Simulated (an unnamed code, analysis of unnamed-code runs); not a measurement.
# Migration in KAsF6 (R-3): V_F hop (2.5 Å), charge +1, part 2 of 3

Wanted: path and barrier of a jump of F in KAsF6 (R-3) at charge +1. The case: V_F hop (2.5 Å), in a cell of 64 host atoms with 1 F taken out.

unnamed code; plane-wave PAW DFT, PBEsol; nudged elastic band between two relaxed defect structures at fixed charge in a uniform background.

So far: Starting point; Relaxation of the start point, charge +1.

## Step 3: Relaxation of the end point, charge +1

Level of this step: plane-wave PAW DFT, PBEsol; relaxation of all atoms of a defect supercell at fixed charge in a uniform background (unnamed code).

The end point is relaxed in the same cell and settings, so that the two energies compare.

Contents of qp1.end/input.yaml:

```yaml
crystal:
  lattice:
    - [7.45954643, 4.30677114, 4.82164647]
    - [-7.45954643, 4.30677114, 4.82164647]
    - [0.0, -8.61354228, 4.82164647]
  atoms:
    - { symbol: K, position: [0.25, 0.25, 0.25] }
    - { symbol: As, position: [0.0, 0.0, 0.0] }
[... 4 atom lines left out ...]
    - { symbol: F, position: [0.36120586, 0.03779342, 0.38802426] }
    - { symbol: F, position: [0.46220658, 0.11197574, 0.13879414] }
[... 6 atom lines left out ...]
    - { symbol: F, position: [0.46220658, 0.11197574, 0.63879414] }
[... 6 atom lines left out ...]
    - { symbol: F, position: [0.36120586, 0.53779342, 0.38802426] }
[... 8 atom lines left out ...]
    - { symbol: F, position: [0.46220658, 0.61197574, 0.63879414] }
[... 3 atom lines left out ...]
    - { symbol: F, position: [0.61197574, 0.13879414, 0.46220658] }
    - { symbol: F, position: [0.384051, 0.361553, 0.53911] }
[... 4 atom lines left out ...]
    - { symbol: As, position: [0.5, 0.0, 0.5] }
    - { symbol: F, position: [0.63879414, 0.46220658, 0.61197574] }
[... 8 atom lines left out ...]
    - { symbol: F, position: [0.61197574, 0.63879414, 0.46220658] }
[... 5 atom lines left out ...]
    - { symbol: As, position: [0.5, 0.5, 0.5] }
[... 5 atom lines left out ...]
    - { symbol: F, position: [0.96220658, 0.61197574, 0.63879414] }
total_charge: 1
basis:
  ecutwfc: 420
  xc_grid: 2
hamiltonian:
  xc: pbesol
kpoints:
  mp_grid: { grid: [1, 1, 1] }
scf:
  occupations: { method: fixed }
  max_iter: 60
output:
  forces: true
relax:
  f_tol: 0.015
  max_steps: 70
  random_displacement: { amplitude: 0.03, seed: 6820 }
```

On the command line:

```
$ dft run input.yaml --threads 4 --pin off --max-ram 7536MiB --backend cpu --events-out ev --progress --plain --runs-dir out
```

Numbers of over 12 decimals in the logs are rounded to 6 here.

What it wrote:

```text
[...]
Crystal: 63 atoms, lattice volume = 929.417 Å³
Basis set: ecut = 420 eV, 18215 PW (Γ), exchange–correlation on 144×144×144 points (8 copies of the dense FFT grid, shifted against one another)
Bands: 323, of which v1, the nominal top of the filled ones, is band 260 counted from 1 (259 counted from 0)
Symmetry: 1 space group operations
k-points: 1
[...]
SCF iter   1: F=—  HF=-88277.724273 eV  |F-HF|=—  |Δ(HF+E_count)|=         —  Δρ=1.21e-2  dr2=2.12e0  ethr=1.77e-3  ⟨swp⟩=4.0  Hψ=1176  notcnv=0  defer=58
[...]
SCF iter   9: F=-88276.742882 eV  HF=-88276.742877 eV  |F-HF|=5.39e-6  |Δ(HF+E_count)|=   1.57e-5  Δρ=1.92e-5  dr2=2.83e-6  ethr=1.08e-9  ⟨swp⟩=4.0  Hψ=1037  notcnv=0
SCF 1 converged in 9 iterations: F = -88276.742882 eV  dr2 = 2.83e-6
[...]
max |Σ_I F_I| component: 3.90e-5 eV/Å
--- Relaxed structure (19 steps of the walk, 18 accepted, 0 SCFs on fresh bases) ---
  F+E_penalty+E_count = -88278.92746648 eV   max|allowed force component| = 1.332e-2 eV/Å
  atoms:
    - { symbol: K, position: [0.233582, 0.244697, 0.241856] }
    - { symbol: As, position: [0.002336, 0.002703, 0.004317] }
[...]
- { symbol: F, position: [0.365047, 0.037256, 0.384660] }
[...]
- { symbol: F, position: [0.463952, 0.112673, 0.634295] }
[...]
- { symbol: F, position: [0.352040, 0.537801, 0.386242] }
[...]
- { symbol: F, position: [0.422976, 0.600177, 0.637408] }
[...]
- { symbol: F, position: [0.616258, 0.139884, 0.460185] }
    - { symbol: F, position: [0.465722, 0.353692, 0.451978] }
    [... 5 atoms left out ...]
    - { symbol: F, position: [0.635941, 0.510838, 0.621247] }
    [... 8 atoms left out ...]
    - { symbol: F, position: [0.597629, 0.638674, 0.432713] }
    [... 5 atoms left out ...]
    - { symbol: As, position: [0.494215, 0.528310, 0.504876] }
    [... 6 atoms left out ...]
[key lines of the parts left out:]
SCF converged after 7 iterations
Free energy (F): -88278.927466 eV
Fermi energy:    0.542899 eV
```

Elapsed: 2 min, on 4 threads of Arm Neoverse V1, shared host; peak memory 1.1 GiB.

Relaxation path:

| step | energy less that of the first step (eV) | largest force component (eV/Å) |
| --- | --- | --- |
| 1 | 0.0000 | 5.6954 |
| 2 | -1.4665 | 3.1421 |
| 3 | -2.0640 | 1.1239 |
| 4 | -2.1025 | 0.0987 |
| 5 | -2.1050 | 0.3619 |
| 6 | -2.1150 | 0.0775 |
| 7 | -2.1161 | 0.0198 |
| 8 | -2.1249 | 0.3127 |
| 9 | -2.1048 | 0.6302 |
| 10 | -2.1469 | 0.1810 |
| 11 | -2.1642 | 0.1206 |
| 12 | -2.1738 | 0.2377 |
| 13 | -2.1816 | 0.0205 |
| 14 | -2.1816 | 0.0205 |
| 15 | -2.1834 | 0.0322 |
| 16 | -2.1837 | 0.0452 |
| 17 | -2.1843 | 0.0163 |
| 18 | -2.1845 | 0.0067 |
| 19 | -2.1846 | 0.0133 |

Relaxation step 9 was tried and not accepted.

The atoms that moved most (Å, from the sites as typed, ahead of the random displacement, the mean shift of all atoms taken out):

| atom | dx | dy | dz | length |
| --- | --- | --- | --- | --- |
| F36 | 0.669 | 1.070 | -0.064 | 1.264 |
| F42 | -0.383 | 0.119 | 0.266 | 0.481 |
| F31 | -0.204 | -0.206 | -0.253 | 0.384 |
| F51 | -0.105 | 0.194 | -0.212 | 0.306 |
| As57 | -0.253 | 0.057 | 0.132 | 0.291 |
| K56 | 0.054 | -0.009 | 0.255 | 0.261 |
| K9 | -0.002 | -0.235 | -0.012 | 0.235 |
| K24 | -0.171 | -0.138 | 0.013 | 0.220 |

Neighbours of F36 at the end:

| atom | distance (Å) |
| --- | --- |
| As57 | 1.699 |
| F22 | 2.386 |
| F42 | 2.397 |
| F35 | 2.752 |
| K1 | 2.833 |
| F31 | 2.949 |
| F51 | 2.971 |
| F7 | 3.086 |

This step gave:

| Quantity | Value |
| --- | --- |
| free energy | -88278.9275 eV |
| largest move from the ideal geometry of this structure, a common shift of the far atoms taken out | 1.270 Å |

The relaxation gained 2.185 eV and ended with a largest force component of 0.013 eV/Å. The end lies within 1 meV of the start.

(Continued in part 3 of 3.)

[Logs are printed without paths, hosts, clocks, repeated set-up lines and the standing remarks that a program may print on its own settings, such as how far it seeks lower states.]

[Hosts, paths, dates, database ids (printed as entryN), source tags and the programs' standing remarks are cut or masked in the printed files.]
